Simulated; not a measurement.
# Charge state +1 of V_O (site 1) in LiMgVO4 (Cmcm), part 2 of 2

How does the lattice of LiMgVO4 (Cmcm) respond to V_O (site 1) at charge +1, and which states lie at the filling edge? The model is a cell of 56 host atoms with 1 O taken out.

Plane-wave PAW DFT, PBEsol; relaxation and single points of a defect supercell at fixed charge in a uniform background.

So far: The structure; Relaxing the atoms, PBEsol.

## Step 3: Single point

Level of this step: plane-wave PAW DFT, PBEsol; single point of a charged defect supercell on the structure relaxed with PBEsol.

The relaxed structure is kept and the sampling changed to a 2×2×2 shifted mesh. This run also reports how far each state near the gap is spread, and the spin density at the nuclei.

The sampling is now a 2×2×2 shifted mesh.

qp1_M1.point/input.yaml reads:

```yaml
crystal:
  checkpoint: "../qp1_M1.relax.run"
  host: checkpoint
total_charge: 1
basis:
  ecutwfc: 420
  xc_grid: 2
hamiltonian:
  xc: pbesol
kpoints:
  mp_grid: { grid: [2, 2, 2], shift: [0.5, 0.5, 0.5] }
magnetization:
  spin_polarized: true
  initial_magnetization: 1
  spin_locking: { lock_magnetization: hard }
scf:
  occupations: { method: fermi_dirac, width: 0.01 }
  max_iter: 100
output:
  forces: true
  eigenvalues: true
  charged_corrections:
    epsilon: [3.63, 3.69, 3.6]
    static_epsilon: [12.15, 8.58, 7.38]
    defect_position: [0.757544, 0.492456, 0.262356]
  eigenstates: { localisation: true }
  populations: true
  efg: {}
checkpoint:
  read: "../qp1_M1.relax.run"
  write: "../qp1_M1.point.run"
  compress: false
  write_wavefunctions: false
  write_every: 100000
```

The run is started by

```sh
> dft run input.yaml --threads 4 --pin off --max-ram 7536MiB --backend cpu --events-out ev --progress --plain --runs-dir out
```

Numbers of over 12 decimals in the logs are rounded to 6 here.

Output:

```text
[...]
crystal.checkpoint: the structure is that of <dir>, a `relax` run, at its step 20: its result, under pbesol at a charge of 1 e; 55 atoms read, 0 with a starting moment; crystal.structure_sha256 for this input is
[...]
Crystal: 55 atoms, lattice volume = 599.453 Å³
Basis set: ecut = 420 eV, 11639 PW (Γ), exchange–correlation on 144×120×144 points (8 copies of the dense FFT grid, shifted against one another)
Bands: 252, of which v1, the nominal top of the filled ones, is band 197 counted from 1 (196 counted from 0)
Symmetry: 1 space group operations
[...]
k-points: 4 of 8 (time reversal used)
[...]
Stability of the state it starts from, as read at its close in the collinear treatment: not read negative (Ritz values of 1 − χ₀K, real part plus size of imaginary part, from 1.1 to 1.2, by its mixing steps under no symmetry); [...]
Starting moments: Σ|m| = 1 μB on 55 of 55 sites; this step starts from the density that it was given
[...]
iter 1 solved again at ethr=5.95e-7 eV; its pass at ethr=3.10e-3 eV (dr2=2.34e-3 eV) is discarded
[...]
SCF iter  13: F=-57455.644764 eV  HF=-57455.644764 eV  |F-HF|=1.47e-9  |Δ(HF+E_count)|=   1.45e-8  Δρ=8.91e-7 (↑8.91e-7 ↓5.20e-7)  dr2=1.29e-8  dr2_m=8.03e-10  M=1.000 μB ∫|m|=1.166 μB  ethr=6.67e-12  ⟨swp⟩=2.6  Hψ=3625  notcnv=0
SCF 1 converged in 13 iterations: F = -57455.644764 eV  dr2 = 1.29e-8
[...]
SCF converged after 13 iterations
[...]
Magnetization: 1.0000 μB (197.0000 up, 196.0000 down)
Absolute magnetization: 1.1717 μB (∫|ρ↑−ρ↓|, with the PAW one-centre terms)
[...]
Per-site moments (μB) at R_I (Å): [(6.860007430253525e-5, 0.801743), (9.327593399301726e-5, 0.784115), (8.442254427474467e-5, 0.782637), [... 52 left out ...]
Free energy (F): -57455.644764 eV
[...]
Internal energy: -57455.644764 eV  (E = F + TS)
E sigma→0 (E₀):  -57455.644764 eV
Fermi energy:    8.322323 (↑ 8.322328, ↓ 6.901491) eV
[...]
--- Forces (eV/Å), atoms counted from 1 ---
  atom   1  Li    -0.00126532     0.00701682    -0.00291474
  atom   2  Li     0.00171970    -0.00969782    -0.00386743
  [... 2 atoms left out ...]
  atom   5  Li     0.00327946     0.00673463    -0.00328891
  [... 1 atom left out ...]
  atom   7  Li    -0.00440732    -0.00297260    -0.00051028
  [... 1 atom left out ...]
  atom   9  Mg     0.00416786    -0.01311632     0.00058432
  [... 5 atoms left out ...]
  atom  15  Mg     0.00364231    -0.01254148    -0.00044022
  [... 11 atoms left out ...]
  atom  27  O     -0.00547380     0.02546913    -0.00032733
  [... 10 atoms left out ...]
  atom  38  O     -0.02561557     0.02736641     0.01914957
  [... 4 atoms left out ...]
  atom  43  O     -0.00558775     0.00295906     0.00037094
  [... 4 atoms left out ...]
  atom  48  O      0.00399229    -0.00081373    -0.00506942
  [... 2 atoms left out ...]
  atom  51  O      0.01675282    -0.01515282    -0.00137632
  atom  52  O     -0.00095834     0.03237953     0.02554229
  [... 3 atoms left out ...]
  max |Σ_I F_I| component: 8.77e-5 eV/Å
--- PAW observables at the nuclei: V_zz in 10²¹ V/m², potentials from the cell's mean, atoms counted from 1 ---
  [... 8 lines on atoms farther from the defect left out ...]
  atom   5  Li V_zz =    -0.107283   η = 0.5706   by run symmetry: allowed
            electrostatic potential = -168.810548 V   contact ρ = 92.874123 e/Å³   contact ρ_s (e/Å³): all electrons -0.001773, valence -0.001760
  [... 2 lines on atoms farther from the defect left out ...]
  atom   7  Li V_zz =    +0.328029   η = 0.0411   by run symmetry: allowed
[...]
atom   9  Mg V_zz =    +1.618569   η = 0.2074   by run symmetry: allowed
[...]
atom  15  Mg V_zz =    +1.621133   η = 0.1958   by run symmetry: allowed
[...]
atom  27  O  V_zz =    +1.544037   η = 0.1136   by run symmetry: allowed
[...]
atom  38  O  V_zz =    +1.752263   η = 0.8649   by run symmetry: allowed
[...]
atom  43  O  V_zz =    +1.735751   η = 0.8977   by run symmetry: allowed
[...]
atom  48  O  V_zz =    +2.091986   η = 0.0779   by run symmetry: allowed
[...]
atom  51  O  V_zz =    +2.465330   η = 0.1513   by run symmetry: allowed
[...]
atom  52  O  V_zz =    +1.560022   η = 0.1045   by run symmetry: allowed
[...]
F Makov-Payne    = n/a  (the rows are of the electrons' constant alone; dft place-levels tells what screens the charge)
[...]
--- Band table (eV; the first three rows and the last of 8) ---
[...]
[... further k-points left out ...]
--- Löwdin populations: 55 sites ---
  site symbol       q [e]    m [muB]
     0     Li      2.2882     0.0006
     1     Li      2.2833     0.0001
  [... 2 atoms left out ...]
     4     Li      2.2700    -0.0001
  [... 1 atom left out ...]
     6     Li      2.2747     0.0001
  [... 1 atom left out ...]
     8     Mg      8.3926     0.0005
  [... 5 atoms left out ...]
    14     Mg      8.3926     0.0005
  [... 11 atoms left out ...]
    26      O      6.7333    -0.0010
  [... 10 atoms left out ...]
    37      O      6.8254     0.0005
  [... 4 atoms left out ...]
    42      O      6.8273     0.0001
  [... 4 atoms left out ...]
    47      O      6.9375     0.0005
  [... 2 atoms left out ...]
    50      O      6.9391     0.0065
    51      O      6.7345    -0.0008
  [... 3 atoms left out ...]
  spilling = 0.005445 (of n_electrons = 393.000000)
```

The job ended after 2.4 min (4 threads of Arm Neoverse V1, shared host; peak memory 3.3 GiB; 9 min of CPU time).

Under PBEsol at a 2×2×2 shifted mesh the largest force component on this structure is 0.04 eV/Å.

States next to the filling edge at the first k-point, on the run's own zero (eigenstates.tsv). The participation number counts the atoms that a state is spread over, of 55; bands count from 0.

```csv
spin,band,energy (eV),occupation,participation,largest share on,share
down,190,4.717,1.00,19.6,O51,0.09
down,191,4.752,1.00,20.0,O27,0.13
down,192,4.814,1.00,17.0,O29,0.17
down,193,4.888,1.00,24.3,O39,0.08
down,194,5.014,1.00,18.1,O42,0.11
down,195,5.163,1.00,6.6,O43,0.27
down,196,8.610,0.00,9.0,V17,0.21
down,197,8.675,0.00,5.9,V22,0.37
down,198,8.702,0.00,7.4,V22,0.30
down,199,8.737,0.00,8.3,V17,0.26
down,200,8.755,0.00,10.8,V18,0.21
up,191,4.739,1.00,20.4,O27,0.13
up,192,4.810,1.00,17.7,O29,0.16
up,193,4.886,1.00,24.3,O39,0.08
up,194,5.011,1.00,17.5,O42,0.11
up,195,5.162,1.00,6.6,O43,0.27
up,196,8.101,1.00,3.4,V23,0.52
up,197,8.543,0.00,6.9,V23,0.30
up,198,8.601,0.00,7.0,V23,0.27
up,199,8.631,0.00,7.6,V22,0.32
up,200,8.691,0.00,9.0,V22,0.19
up,201,8.709,0.00,10.0,V20,0.18
```

Under PBEsol at the first k-point of a 2×2×2 shifted mesh, the highest filled state is spin up, spread over 3 of 55 atoms, and the lowest empty one, 0.44 eV above it, is spin up, spread over 7 of 55 atoms.

Valence electrons by atom (Löwdin), nearest atoms first, with the excess over far atoms of the same element, which can also hold differences between inequivalent host sites (the log counts sites from 0):

```csv
atom,distance from the centre (Å),electrons,excess
Li5,2.41,2.270,-0.021
Mg15,2.43,8.393,-0.010
Mg9,2.43,8.393,-0.010
Li7,2.48,2.275,-0.016
O48,2.75,6.938,0.116
O51,2.79,6.939,0.117
O43,2.83,6.827,0.005
O38,2.84,6.825,0.003
```

The largest moments in the atoms' spheres: V23 0.48, V20 0.06, V17 0.06, V24 0.04, O55 -0.01, O26 -0.01 μB.

Isotropic hyperfine couplings from the contact spin densities (Fermi contact term with core polarisation, no dipolar part), the largest:

```csv
atom,isotope,distance from the centre (Å),contact spin density (e/Å³),A (MHz)
V23,51V,2.96,1.56,272.9
O31,17O,5.07,0.271,-24.4
O55,17O,4.72,0.212,-19.1
O26,17O,4.72,0.209,-18.8
V20,51V,4.52,-0.0516,-9.0
V17,51V,4.52,-0.0496,-8.7
Li8,7Li,5.59,0.0172,4.4
V24,51V,3.55,-0.0172,-3.0
O51,17O,2.79,-0.0299,2.7
O38,17O,2.84,-0.0279,2.5
```

From the caveats of place-levels on the PBEsol run of this state at a 2×2×2 shifted mesh, each cut to its opening words:

- charge +1 (1 μB): it parts from the run at its places by a charge that spreads by about 1.4 Å along one vector (1.3 Å or more is wide), by the spins about the atoms, where the [...]
- charge +1 (1 μB): the far atoms show a dipole or second moment of the defect's charge, for which the correction takes or leaves out 0.057 eV: further moments aren't read, and [...]
- charge +1 (1 μB): its displacements don't fall off away from the defect: farther atoms stand 0.064 Å off the host's places

## Step 4: What came out

```
charge                                                                 : +1
total moment                                                           : 1.00 μB, locked in the input
energy gained in the first finished relaxation of this state as set up : 2.52 eV, from the randomly displaced start
largest displacement from the ideal sites                              : 1.21 Å
atoms nearest to the centre                                            : Li 2.41, Mg 2.43, Mg 2.43, Li 2.48, O 2.75, O 2.79, O 2.83, O 2.84 Å
correction by place-levels, image charge and alignment (PBEsol)        : 0.00 eV
highest filled state at the first k-point                              : spin up, spread over 3 of 55 atoms
lowest empty state at the first k-point                                : 0.44 eV above it, spin up, spread over 7 of 55 atoms
largest moment in an atom's sphere                                     : 0.48 μB on V23
largest contact hyperfine coupling                                     : 273 MHz (51V, V23)
```

What this shows: At charge +1 the cell relaxes by 2.52 eV from its start (a figure that depends in part on that start) in its first finished relaxation; after the last one (PBEsol) atoms stand up to 1.21 Å from the ideal sites; at the first k-point the highest filled state is spread over 3 of 55 atoms and the lowest empty one lies 0.44 eV above it. place-levels (PBEsol) holds charge +1 at 1 μB, and puts (+2/+1) at 0.35 eV and (+1/0) at 2.95 eV above the valence top, with a gap of 3.41 eV. The energy fell by 2.521 eV from the randomly displaced start; against the sites as typed, V23 ends farthest off, by 1.21 Å, once the mean shift is taken out. Against a neutral run at the same places, place-levels reads the difference in charge as wide (1.35 Å where it is widest against the cell, wide from 1.30 Å); the carrier so read can be that of either run. What this leaves open: the images are only 8.4 Å apart; PBEsol makes the gap too small and tends to spread out bound carriers.

[Logs are printed without paths, hosts, clocks, repeated set-up lines and the standing remarks that a program may print on its own settings, such as how far it seeks lower states.]

[Hosts, paths, dates, database ids (printed as entryN), source tags and the programs' standing remarks are cut or masked in the printed files.]

[A defect's name tells the site on which it was built; relaxed atoms can leave that site.]

[For some hosts the program warned that the k-mesh of the response run may be too coarse for force constants and the static dielectric constant; such warnings are not shown here.]
